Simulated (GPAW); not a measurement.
Planning a run of GPAW 26.7.0 on Selenium (P3_121, 3 atoms a cell). The input:

```python
import json
import numpy as np
from gpaw.mpi import world
from gpaw import GPAW

calc = GPAW('gs.gpw').fixed_density(kpts={'size': (6, 6, 6), 'gamma': True},
    nbands=126,
    convergence={'bands': 108},
    txt='nscf.txt')
calc.write('full.gpw', mode='all')
res = {}
kpts = calc.get_ibz_k_points()
res['kpts'] = kpts
res['eigenvalues'] = [calc.get_eigenvalues(kpt=k) for k in range(len(kpts))]
res['n_electrons'] = calc.get_number_of_electrons()

if world.rank == 0:
    with open('result.json', 'w') as f:
        json.dump(res, f, default=lambda x: x.tolist())
```

```sh
mpirun -n 4 gpaw python run.py
```

The stored states that it reads are on a 6×6×6 mesh. It takes space group P3_121 (No. 152, trigonal). Conventional cell: a = 4.366 Å, b = 4.366 Å, c = 4.954 Å, α = 90.00°, β = 90.00°, γ = 120.00°. Nearest to Se lie 2 Se at 2.37 Å.

Question: Estimate wall time and host memory on 4 MPI ranks of Arm Neoverse V1, shared host.

It took 1.9 min; on shared hardware allow 56 s to 3.7 min. Peak host memory was 0.93 GiB.

[Paths, hosts, dates, memory and timing lines, banners, echoed tables and standing remarks are left out of the program output.]

[Logs are printed without paths, hosts, clocks, repeated set-up lines and the standing remarks that a program may print on its own settings, such as how far it seeks lower states.]

[Runs of the session that timed out or met a known fault of the program may be left out.]

[Hosts, paths, dates, database ids (printed as entryN), source tags and the programs' standing remarks are cut or masked in the printed files.]
